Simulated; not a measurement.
# SnS2 (Berndtite-2T, P-3m1): phonons up a ladder of methods, part 2 of 2

Wanted: the same phonon run on SnS2 (Berndtite-2T, P-3m1) at several levels of theory.

DFT PBEsol, scalar-relativistic, plane waves, PAW (the session's first sound run).

So far, highest optical mode at the zone centre (no LO-TO term) (cm⁻¹): step 4 (a first phonon run, PBEsol, PAW) 339; step 6 (k-mesh 12×12×6, PBEsol, PAW) 339; step 8 (LDA, PAW, cell volume -7.1 %, k-mesh 12×12×6) 336.

The database entry behind the starting cell differs from later determinations by our own check (c about 0.5 % short), so it need not match the best structure at ambient conditions.

In doubt: the program warns that the response may not be converged on this k-mesh (steps 6, 8, 12), which bears on the force constants and all frequencies.

**9. Relaxation at the next level, k-mesh 12×12×6, level PBE, PAW**

PBE is the common GGA; it tends to give cells a little large. The cell is relaxed at this level first, starting from the base cell; the level goes from PBEsol, PAW to PBE, PAW.

This step: DFT PBE, scalar-relativistic, plane waves, PAW.

Contents of input.yaml:

```yaml
crystal:
  lattice:
    - [3.6509775816, 0.0, 0.0]
    - [-1.8254887908, 3.1618393343, 0.0]
    - [0.0, 0.0, 6.0699051329]
  atoms:
    - { symbol: Sn, position: [0.0, 0.0, 0.0] }
    - { symbol: S, position: [0.3333333333, 0.6666666667, 0.2428275382] }
    - { symbol: S, position: [0.6666666667, 0.3333333333, 0.7571724618] }
kpoints:
  mp_grid: { grid: [12, 12, 6] }
hamiltonian:
  xc: pbe
scf:
  occupations: { method: fixed }
output:
  forces: true
  stress: true
  eigenvalues: true
relax:
  adjacent_minimum: "off"
  f_tol: 0.001
  max_steps: 60
  cell: { stress_tol: 0.01 }
```

The run is started by

```bash
> dft run input.yaml --threads 8 --pin off --max-ram 16384MiB --backend cpu --events-out ev --progress --plain --runs-dir out
```

Elapsed: 28 s, on 8 threads of Arm Neoverse N1, shared host; peak memory 0.52 GiB; 3.4 min of CPU time.

The steps of the relaxation:

```csv
step,energy less that of the first step (eV),largest force component (eV/Å),pressure (GPa),volume (Å³)
1,0.0000,0.1717,2.91,70.07
2,-0.0167,0.1690,-0.47,76.94
3,-0.0344,0.0416,-0.23,75.55
4,-0.0380,0.0136,0.13,76.08
5,-0.0400,0.0317,0.02,77.22
6,-0.0417,0.0241,0.13,79.54
7,-0.0417,0.0029,0.02,80.11
8,-0.0417,0.0003,0.00,80.26
9*,-0.0456,0.0024,0.02,80.26
10,-0.0458,0.0075,0.03,81.49
11,-0.0458,0.0002,0.03,82.32
12,-0.0457,0.0034,-0.01,82.74
13,-0.0457,0.0001,0.00,82.63
14*,-0.0463,0.0005,0.00,82.63
```

Relaxation steps marked * repeat the geometry before them on a plane-wave basis chosen anew for their cell, so energy and pressure can jump there.

Forces are held to the 12 operations that the run works with; a distortion that breaks them can't arise in this run.

```csv
cell as run,before,after,change
a (Å),3.651,3.703,+1.4 %
b (Å),3.651,3.703,+1.4 %
c (Å),6.070,6.960,+14.7 %
volume (Å³/atom),23.36,27.54,+17.9 %
```

The atoms that moved most (Å, as changes of fractional coordinates times the final cell):

```csv
atom,dx,dy,dz,length
S3,0.000,0.000,0.212,0.212
S2,0.000,0.000,-0.212,0.212
```

Final coordinates:

```
Sn S
1.0
     3.70254    0.00000    0.00000
    -1.85127    3.20649    0.00000
     0.00000    0.00000    6.96024
Sn S
1 2
Direct
  0.00000 0.00000 0.00000
  0.33333 0.66667 0.21237
  0.66667 0.33333 0.78763
```

The volume is 27.54 Å³/atom, +17.9 % against the base level.

**10. Phonons at this level, k-mesh 12×12×6, task phonons by linear response (run 3)**

Contents of input.yaml:

```yaml
crystal:
  lattice:
    - [3.7025391778, 0.0, 0.0]
    - [-1.8512695889, 3.2064929864, 0.0]
    - [0.0, 0.0, 6.9602416682]
  atoms:
    - { symbol: Sn, position: [0.0, 0.0, 0.0] }
    - { symbol: S, position: [0.3333333333, 0.6666666667, 0.2123736359] }
    - { symbol: S, position: [0.6666666667, 0.3333333333, 0.7876263641] }
kpoints:
  mp_grid: { grid: [12, 12, 6] }
hamiltonian:
  xc: pbe
scf:
  occupations: { method: fixed }
output:
  eigenvalues: true
phonons:
  method: dfpt
  dielectric: true
  rigid_motions: translations
  raman: true
```

Wall time 6.8 min (8 threads); peak memory 2.5 GiB.

Without the LO-TO term. Patterns of degenerate modes are one choice out of their space. Modes at Γ, with each element's share of the kinetic energy:

```csv
mode,frequency (cm⁻¹),symmetry,Sn %,S %
1,0.0,acoustic,65,35
2,0.0,acoustic,65,35
3,0.0,acoustic,65,35
4,187.9,Eg,0,100
5,187.9,Eg,0,100
6,193.5,Eu,35,65
7,193.5,Eu,35,65
8,294.9,A1g,0,100
9,334.4,A2u,35,65
```

The highest optical mode at the zone centre (no LO-TO term) is 334.4 cm⁻¹, -4.8 cm⁻¹ against the base run, at a volume +17.9 % from the base. Acoustic zeros apart, the lowest mode solved is real, 188 cm⁻¹.

**11. Relaxation at the next level, k-mesh 12×12×6, level PBE+D3(BJ), PAW**

PBE is the common GGA; it tends to give cells a little large. A dispersion correction is added, which pulls weakly bound parts together and so changes the cell and the soft modes. The cell is relaxed at this level first, starting from the base cell; the level goes from PBEsol, PAW to PBE+D3(BJ), PAW. More than one thing changes, so a shift can't be laid on one alone.

This step: DFT PBE+D3(BJ), scalar-relativistic, plane waves, PAW.

Contents of input.yaml:

```yaml
crystal:
  lattice:
    - [3.6509775816, 0.0, 0.0]
    - [-1.8254887908, 3.1618393343, 0.0]
    - [0.0, 0.0, 6.0699051329]
  atoms:
    - { symbol: Sn, position: [0.0, 0.0, 0.0] }
    - { symbol: S, position: [0.3333333333, 0.6666666667, 0.2428275382] }
    - { symbol: S, position: [0.6666666667, 0.3333333333, 0.7571724618] }
kpoints:
  mp_grid: { grid: [12, 12, 6] }
hamiltonian:
  xc: pbe
  dispersion: d3bj
scf:
  occupations: { method: fixed }
output:
  forces: true
  stress: true
  eigenvalues: true
relax:
  adjacent_minimum: "off"
  f_tol: 0.001
  max_steps: 60
  cell: { stress_tol: 0.01 }
```

It took 18 s on 8 threads; peak memory 0.49 GiB.

The steps of the relaxation:

```csv
step,energy less that of the first step (eV),largest force component (eV/Å),pressure (GPa),volume (Å³)
1,0.0000,0.1796,0.64,70.07
2,-0.0053,0.2299,-0.57,68.28
3,-0.0120,0.0584,-0.30,68.47
4,-0.0135,0.0001,-0.04,67.88
5,-0.0136,0.0011,0.00,67.73
6,-0.0136,0.0001,0.00,67.73
7*,-0.0131,0.0003,0.00,67.73
8,-0.0131,0.0000,0.00,67.71
9*,-0.0131,0.0000,0.00,67.71
```

Relaxation steps marked * repeat the geometry before them on a plane-wave basis chosen anew for their cell, so energy and pressure can jump there.

Forces are held to the 12 operations that the run works with; a distortion that breaks them can't arise in this run.

```csv
"conventional cell, symmetrised",before,after,change
a (Å),3.651,3.669,+0.5 %
b (Å),3.651,3.669,+0.5 %
c (Å),6.070,5.807,-4.3 %
volume (Å³/atom),23.36,22.57,-3.4 %
```

The atoms that moved most (Å, as changes of fractional coordinates times the final cell):

```csv
atom,dx,dy,dz,length
S3,0.000,0.000,-0.068,0.068
S2,0.000,0.000,0.068,0.068
```

Final coordinates:

```xyz
3
Lattice="3.6693 0.0000 0.0000 -1.8347 3.1777 0.0000 0.0000 0.0000 5.8069" Properties=species:S:1:pos:R:3 pbc="T T T"
Sn    0.0000    0.0000    0.0000
S     0.0000    2.1185    1.4783
S     1.8347    1.0592    4.3286
```

The volume is 22.57 Å³/atom, -3.4 % against the base level.

**12. Phonons at this level, k-mesh 12×12×6, task phonons by linear response (run 4)**

input.yaml, the sections that differ from step 11:

```yaml
crystal:
  lattice:
    - [3.6693269002, 0.0, 0.0]
    - [-1.8346634501, 3.1777303104, 0.0]
    - [0.0, 0.0, 5.8068656338]
  atoms:
    - { symbol: Sn, position: [0.0, 0.0, 0.0] }
    - { symbol: S, position: [0.3333333333, 0.6666666667, 0.2545800595] }
    - { symbol: S, position: [0.6666666667, 0.3333333333, 0.7454199405] }
output:
  eigenvalues: true
phonons:
  method: dfpt
  dielectric: true
  rigid_motions: translations
  raman: true
# kpoints, hamiltonian, scf: as in step 11
# relax: removed
```

Run time: 6.2 min. Hardware: 8 threads; peak memory 2.3 GiB; 47 min of CPU time.

The highest optical mode at the zone centre (no LO-TO term) is 333.3 cm⁻¹, -5.9 cm⁻¹ against the base run, at a volume -3.4 % from the base. Acoustic zeros apart, the lowest mode solved is real, 201 cm⁻¹.

The log warns of the k mesh: “the force constants stand on the 12×12×6 k-mesh, whose period is 12.16 times the interband length at k = (0.0000, 0.0000, 0.0000), direct gap 1.701 eV, under 14: take them and everything formed from them as unconverged”.

**13. Relaxation at the next level, k-mesh 6×6×4, level HSE06, PAW**

A screened hybrid mixes in a quarter of short-range exact exchange, which tends to open gaps and stiffen bonds; exact exchange is dear, so it runs on a coarser k mesh. The cell is relaxed at this level first, starting from the base cell; the level goes from PBEsol, PAW to HSE06, PAW, with a 6×6×4 k mesh.

This step: DFT HSE06, scalar-relativistic, plane waves, PAW.

Contents of input.yaml:

```yaml
crystal:
  lattice:
    - [3.6509775816, 0.0, 0.0]
    - [-1.8254887908, 3.1618393343, 0.0]
    - [0.0, 0.0, 6.0699051329]
  atoms:
    - { symbol: Sn, position: [0.0, 0.0, 0.0] }
    - { symbol: S, position: [0.3333333333, 0.6666666667, 0.2428275382] }
    - { symbol: S, position: [0.6666666667, 0.3333333333, 0.7571724618] }
kpoints:
  mp_grid: { grid: [6, 6, 4] }
hamiltonian:
  xc: hse06
scf:
  occupations: { method: fixed }
output:
  forces: true
  stress: true
  eigenvalues: true
relax:
  adjacent_minimum: "off"
  f_tol: 0.001
  max_steps: 60
  cell: { stress_tol: 0.01 }
```

It took 5 min on 8 threads; peak memory 2 GiB.

Relaxation path:

```csv
step,energy less that of the first step (eV),largest force component (eV/Å),pressure (GPa),volume (Å³)
1,0.0000,0.3143,-0.23,70.07
2,0.0487,0.7248,1.25,75.58
3,-0.0173,0.0063,0.14,72.22
4,-0.0222,0.0542,0.26,73.70
5,-0.0258,0.0392,-0.24,76.05
6,-0.0264,0.0129,0.10,77.05
7,-0.0264,0.0047,0.03,77.46
8,-0.0264,0.0001,0.00,77.63
9*,-0.0299,0.0021,0.02,77.63
10,-0.0299,0.0052,0.03,78.63
11,-0.0299,0.0121,-0.04,78.87
12,-0.0298,0.0001,0.00,79.02
13,-0.0298,0.0007,0.00,79.30
14,-0.0298,0.0001,0.00,79.32
15*,-0.0303,0.0002,0.00,79.32
```

Relaxation steps marked * repeat the geometry before them on a plane-wave basis chosen anew for their cell, so energy and pressure can jump there. Relaxation step 2 was tried and not accepted.

Forces are held to the 12 operations that the run works with; a distortion that breaks them can't arise in this run.

```csv
cell as run,before,after,change
a (Å),3.651,3.662,+0.3 %
b (Å),3.651,3.662,+0.3 %
c (Å),6.070,6.830,+12.5 %
volume (Å³/atom),23.36,26.44,+13.2 %
```

The atoms that moved most (Å, as changes of fractional coordinates times the final cell):

```csv
atom,dx,dy,dz,length
S3,0.000,0.000,0.209,0.209
S2,0.000,0.000,-0.209,0.209
```

Final coordinates:

```cif
data_structure
_symmetry_space_group_name_H-M 'P 1'
_symmetry_Int_Tables_number 1
_cell_length_a 3.6621
_cell_length_b 3.6621
_cell_length_c 6.8298
_cell_angle_alpha 90.000
_cell_angle_beta 90.000
_cell_angle_gamma 120.000
_cell_volume 79.32
loop_
_atom_site_label
_atom_site_type_symbol
_atom_site_fract_x
_atom_site_fract_y
_atom_site_fract_z
_atom_site_occupancy
Sn1 Sn 0.00000 0.00000 0.00000 1
S2 S 0.33333 0.66667 0.21220 1
S3 S 0.66667 0.33333 0.78780 1
```

A gap read on the k-mesh alone can miss the band edges.

The volume is 26.44 Å³/atom, +13.2 % against the base level.

**14. Phonons at this level, k-mesh 6×6×4, task phonons by finite displacements**

Phonons at this level's own cell. They come from finite displacements.

Contents of input.yaml:

```yaml
crystal:
  lattice:
    - [3.6621299122, 0.0, 0.0]
    - [-1.8310649561, 3.171497536, 0.0]
    - [0.0, 0.0, 6.829785624]
  atoms:
    - { symbol: Sn, position: [0.0, 0.0, 0.0] }
    - { symbol: S, position: [0.3333333333, 0.6666666667, 0.2122031097] }
    - { symbol: S, position: [0.6666666667, 0.3333333333, 0.7877968903] }
kpoints:
  mp_grid: { grid: [6, 6, 4] }
hamiltonian:
  xc: hse06
scf:
  occupations: { method: fixed }
output:
  eigenvalues: true
phonons:
  method: fd
  supercell: [1, 1, 1]
```

The job ended after 1.9 min (8 threads; peak memory 2.5 GiB).

Without the LO-TO term. Patterns of degenerate modes are one choice out of their space. The modes at Γ (shares of kinetic energy by element, %):

```csv
mode,frequency (cm⁻¹),symmetry,Sn %,S %
1,0.0,acoustic,65,35
2,0.0,acoustic,65,35
3,0.0,acoustic,65,35
4,199.5,Eg,0,100
5,199.5,Eg,0,100
6,208.7,Eu,35,65
7,208.7,Eu,35,65
8,317.6,A1g,0,100
9,355.6,A2u,35,65
```

The highest optical mode at the zone centre (no LO-TO term) is 355.6 cm⁻¹, +16.4 cm⁻¹ against the base run, at a volume +13.2 % from the base. Acoustic zeros apart, the lowest mode solved is real, 199 cm⁻¹.

**15. Comparing the runs**

Times are for 8 threads of Arm Neoverse N1, shared host. Results by setting:

```csv
no.,level,highest optical mode at the zone centre (no LO-TO term) (cm⁻¹),volume per atom (Å³),lowest optical zone-centre mode (cm⁻¹),time,memory (GiB)
1,"PBEsol, PAW",339.2,23.36,200.1,5.9 min,2.3
2,"LDA, PAW",336.4,21.71,206.2,96 s,1.7
3,"PBE, PAW",334.4,27.54,187.9,6.8 min,2.5
4,"PBE+D3(BJ), PAW",333.3,22.57,201.2,6.2 min,2.3
5,"HSE06, PAW",355.6,26.44,199.5,1.9 min,2.5
```

**16. Outcome**

```
highest optical mode at the zone centre (no LO-TO term), PBEsol, PAW     : 339 cm⁻¹
highest optical mode at the zone centre (no LO-TO term), LDA, PAW        : 336 cm⁻¹
highest optical mode at the zone centre (no LO-TO term), PBE, PAW        : 334 cm⁻¹
highest optical mode at the zone centre (no LO-TO term), PBE+D3(BJ), PAW : 333 cm⁻¹
highest optical mode at the zone centre (no LO-TO term), HSE06, PAW      : 356 cm⁻¹
```

Across the rungs the highest optical mode at the zone centre (no LO-TO term) spans 333 cm⁻¹ (PBE+D3(BJ), PAW) to 356 cm⁻¹ (HSE06, PAW), a spread of 6.6 % of the base value, while the cell spans 21.71 (LDA, PAW) to 27.54 Å³/atom (PBE, PAW). The phonon runs cost from 12 min (LDA, PAW) to 52 min (PBE, PAW) of CPU time. The rungs differ in method, mesh or in what they compute (field response, Raman tensors), so these times are not like for like. The lowest optical mode at Γ spans 188 cm⁻¹ (PBE, PAW) to 206 cm⁻¹ (LDA, PAW). Each level has its own relaxed cell, and hybrids run on coarser k meshes. With the field response the log warns that the k mesh is coarse for the force constants too, so the frequencies may not be converged. Spin-orbit coupling is left out, which can matter for the heavy elements here. In the phonons the program treats the change of the C6 weights of the dispersion term with coordination only in part. These are harmonic frequencies at zero temperature: anharmonic shifts, linewidths and thermal expansion are left out.

Computed beside measured:

```
              quantity  measured      PBE, PAW    HSE06, PAW
 Raman mode, Eg (cm⁻¹)     205.5  188 (-8.6 %)  199 (-2.9 %)
Raman mode, A1g (cm⁻¹)       315  295 (-6.4 %)  318 (+0.8 %)
```

Measured values from pmc:6033902 (2018).

**Verdict.** For the Raman mode, of the levels listed nearest comes HSE06, PAW (-2.9 %) and farthest PBE, PAW (-8.6 %). For the Raman mode, of the levels listed nearest comes HSE06, PAW (+0.8 %) and farthest PBE, PAW (-6.4 %). Zero-point motion and thermal expansion are not in the computed Raman mode.

[Logs are printed without paths, hosts, clocks, repeated set-up lines and the standing remarks that a program may print on its own settings, such as how far it seeks lower states.]

[Hosts, paths, dates, database ids (printed as entryN), source tags and the programs' standing remarks are cut or masked in the printed files.]
